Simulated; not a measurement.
# PtSe2 (Sudovikovite, P-3m1): cost and accuracy of phonon frequencies, part 2 of 2

Wanted: the same phonon run on PtSe2 (Sudovikovite, P-3m1) at several levels of theory.

DFT PBEsol, scalar-relativistic, plane waves, PAW; PAW set soft_1 (the session's first sound run).

So far, highest optical mode at the zone centre (no LO-TO term) (cm⁻¹): step 4 (phonons at this level, cutoff 420 eV, occupations Methfessel-Paxton, PBEsol, PAW; PAW set soft_1) 218; step 6 (phonons at this level, cutoff 420 eV, occupations Methfessel-Paxton (run 2), LDA, PAW; PAW set soft_1) 221; step 9 (phonons at this level, cutoff 420 eV, occupations Methfessel-Paxton (run 3), PBE+D3(BJ), PAW; PAW set soft_1) 217; step 11 (phonons at this level, cutoff 500 eV, occupations fixed, r2SCAN, PAW; PAW set soft_1) 230.

The database entry behind the starting cell has ideal inner coordinates that were not refined, so it need not match the best structure at ambient conditions.

## Step 12: Side by side

Times are for 8 threads of Arm Neoverse V1, shared host. The series side by side:

```csv
no.,level,highest optical mode at the zone centre (no LO-TO term) (cm⁻¹),volume per atom (Å³),lowest optical zone-centre mode (cm⁻¹),time,memory (GiB)
1,"PBEsol, PAW; PAW set soft_1",217.9,19.84,163.5,66 s,2.7
2,"LDA, PAW; PAW set soft_1",220.6,19.24,165.3,65 s,2.6
3,"PBE+D3(BJ), PAW; PAW set soft_1",216.7,19.79,160.8,65 s,2.7
4,"r2SCAN, PAW; PAW set soft_1",229.8,23.25,177.4,12 min,5.8
```

## Step 13: Relaxation at the next level, cutoff 420 eV, level PBE+SOC, PAW; PAW set soft 1

PBE is the common GGA; it tends to give cells a little large. Spin-orbit coupling is switched on, since it can soften modes where heavy elements set the states near the gap or the Fermi level. The cell is relaxed at this level first, starting from the base cell; the level goes from PBEsol, PAW; PAW set soft_1 to PBE+SOC, PAW; PAW set soft_1. More than one thing changes, so a shift can't be laid on one alone.

This step: DFT PBE, spin-orbit coupling, plane waves, PAW; PAW set soft_1.

The input, input.yaml:

```yaml
crystal:
  lattice:
    - [3.7601347581, 0.0, 0.0]
    - [-1.8800673791, 3.2563722222, 0.0]
    - [0.0, 0.0, 4.8605206438]
  atoms:
    - { symbol: Pt, position: [0.0, 0.0, 0.0] }
    - { symbol: Se, position: [0.3333333333, 0.6666666667, 0.2609208144] }
    - { symbol: Se, position: [0.6666666667, 0.3333333333, 0.7390791856] }
kpoints:
  mp_grid: { grid: [15, 15, 8] }
hamiltonian:
  xc: pbe
  pseudopotentials: { kind: paw_fr, paw: { folder: soft_1 } }
scf:
  occupations: { method: methfessel_paxton, width: 0.2 }
output:
  forces: true
  stress: true
  eigenvalues: true
magnetization:
  noncollinear: true
  spin_orbit: true
relax:
  adjacent_minimum: "off"
  f_tol: 0.001
  max_steps: 60
  cell: { stress_tol: 0.01 }
```

Launch:

```
> dft run input.yaml --threads 8 --pin off --max-ram 16384MiB --backend cpu --events-out ev --progress --plain --runs-dir out
```

Elapsed: 6.7 min, on 8 threads of Arm Neoverse V1, shared host; peak memory 1.7 GiB.

The run was cut off at the time limit before the relaxation met all its tests.

The program's message: “cancelled by the caller after 19 completed ionic steps”

## Step 14: Relaxation at the next level, cutoff 420 eV, level HSE06, PAW; PAW set soft 1

A screened hybrid mixes in a quarter of short-range exact exchange, which tends to open gaps and stiffen bonds; exact exchange is dear, so it runs on a coarser k mesh. The cell is relaxed at this level first, starting from the base cell; the level goes from PBEsol, PAW; PAW set soft_1 to HSE06, PAW; PAW set soft_1, with a 8×8×6 k mesh.

This step: DFT HSE06, scalar-relativistic, plane waves, PAW; PAW set soft_1.

input.yaml, the sections that differ from step 13:

```yaml
kpoints:
  mp_grid: { grid: [8, 8, 6] }
hamiltonian:
  xc: hse06
  pseudopotentials: { kind: paw, paw: { folder: soft_1 } }
# crystal, scf, output, relax: as in step 13
# magnetization: removed
```

The job ended after 15 min (8 threads; peak memory 5.6 GiB).

The run was cut off at its time limit.

The program's message: “cancelled by the caller after 1 completed SCF iterations”

## Step 15: The ladder

All rungs together, with their cost.

Cost is the CPU time of the rung's last relaxation and its phonon run, which differ in method or in what they compute, so the costs are not like for like. Ladder, by row:

```csv
level,volume (Å³/atom),gap on mesh (eV),highest optical mode at Γ (cm⁻¹),"lowest solved mode, acoustic zeros apart (cm⁻¹)",highest frequency (cm⁻¹),zero-point energy (eV/cell),mean ε∞,core-minutes
"PBEsol, PAW; PAW set soft_1",19.84,0,217.9,163.5,–,–,–,9
"LDA, PAW; PAW set soft_1",19.24,0,220.6,165.3,–,–,–,9.8
"PBE+D3(BJ), PAW; PAW set soft_1",19.79,0,216.7,160.8,–,–,–,9.5
"r2SCAN, PAW; PAW set soft_1",23.25,0.614,229.8,177.4,–,–,15.02,99.8
```

## Step 16: Outcome

| Quantity | Value |
| --- | --- |
| highest optical mode at the zone centre (no LO-TO term), PBEsol, PAW; PAW set soft_1 | 218 cm⁻¹ |
| highest optical mode at the zone centre (no LO-TO term), LDA, PAW; PAW set soft_1 | 221 cm⁻¹ |
| highest optical mode at the zone centre (no LO-TO term), PBE+D3(BJ), PAW; PAW set soft_1 | 217 cm⁻¹ |
| highest optical mode at the zone centre (no LO-TO term), r2SCAN, PAW; PAW set soft_1 | 230 cm⁻¹ |

What this shows: Across the rungs the highest optical mode at the zone centre (no LO-TO term) spans 217 cm⁻¹ (PBE+D3(BJ), PAW; PAW set soft_1) to 230 cm⁻¹ (r2SCAN, PAW; PAW set soft_1), a spread of 6.0 % of the base value, while the cell spans 19.24 (LDA, PAW; PAW set soft_1) to 23.25 Å³/atom (r2SCAN, PAW; PAW set soft_1). The phonon runs cost from 7.7 min (LDA, PAW; PAW set soft_1) to 1.5 h (r2SCAN, PAW; PAW set soft_1) of CPU time. The rungs differ in method, mesh or in what they compute (field response, Raman tensors), so these times are not like for like. The lowest optical mode at Γ spans 161 cm⁻¹ (PBE+D3(BJ), PAW; PAW set soft_1) to 177 cm⁻¹ (r2SCAN, PAW; PAW set soft_1). The gap on the mesh is under 0.05 eV for PBEsol, PAW; PAW set soft_1, LDA, PAW; PAW set soft_1 and PBE+D3(BJ), PAW; PAW set soft_1 and larger for the other rungs. With no gap, or one that is small against the smearing, the frequencies hang on the k mesh and the smearing, most of all near Kohn anomalies. In at least one run the field response is not settled by the k meshes in reach, so its dielectric tensor, Born charges and longitudinal modes are rough. The PAW files were made for PBE and serve the other functionals too. In the phonons the program treats the change of the C6 weights of the dispersion term with coordination only in part. These are harmonic frequencies at zero temperature: anharmonic shifts, linewidths and thermal expansion are left out.

Comparison with the measured values:

```
                                    quantity  measured  PBEsol, PAW; PAW set soft_1  LDA, PAW; PAW set soft_1  PBE+D3(BJ), PAW; PAW set soft_1  r2SCAN, PAW; PAW set soft_1
Raman mode, Eg, in-plane Se vibration (cm⁻¹)       175                 163 (-6.6 %)              165 (-5.5 %)                     161 (-8.1 %)                 177 (+1.3 %)
   Raman mode, A1g, out-of-plane Se … (cm⁻¹)       205                 202 (-1.4 %)              209 (+1.9 %)                     205 (-0.0 %)                 206 (+0.5 %)
```

Measured values from arxiv:1703.04242 (2017).

Verdict: For the Raman mode, of the levels listed nearest comes r2SCAN, PAW; PAW set soft_1 (+1.3 %, good agreement) and farthest PBE+D3(BJ), PAW; PAW set soft_1 (-8.1 %, a clear miss). For the Raman mode, of the levels listed nearest comes PBE+D3(BJ), PAW; PAW set soft_1 (-0.0 %, good agreement) and farthest LDA, PAW; PAW set soft_1 (+1.9 %, good agreement). The grades are ours: good and fair within 3 and 7 % for the Raman mode. Zero-point motion and thermal expansion (measured at up to 300 K) are not in the computed Raman mode.

[Logs are printed without paths, hosts, clocks, repeated set-up lines and the standing remarks that a program may print on its own settings, such as how far it seeks lower states.]

[Hosts, paths, dates, database ids (printed as entryN), source tags and the programs' standing remarks are cut or masked in the printed files.]
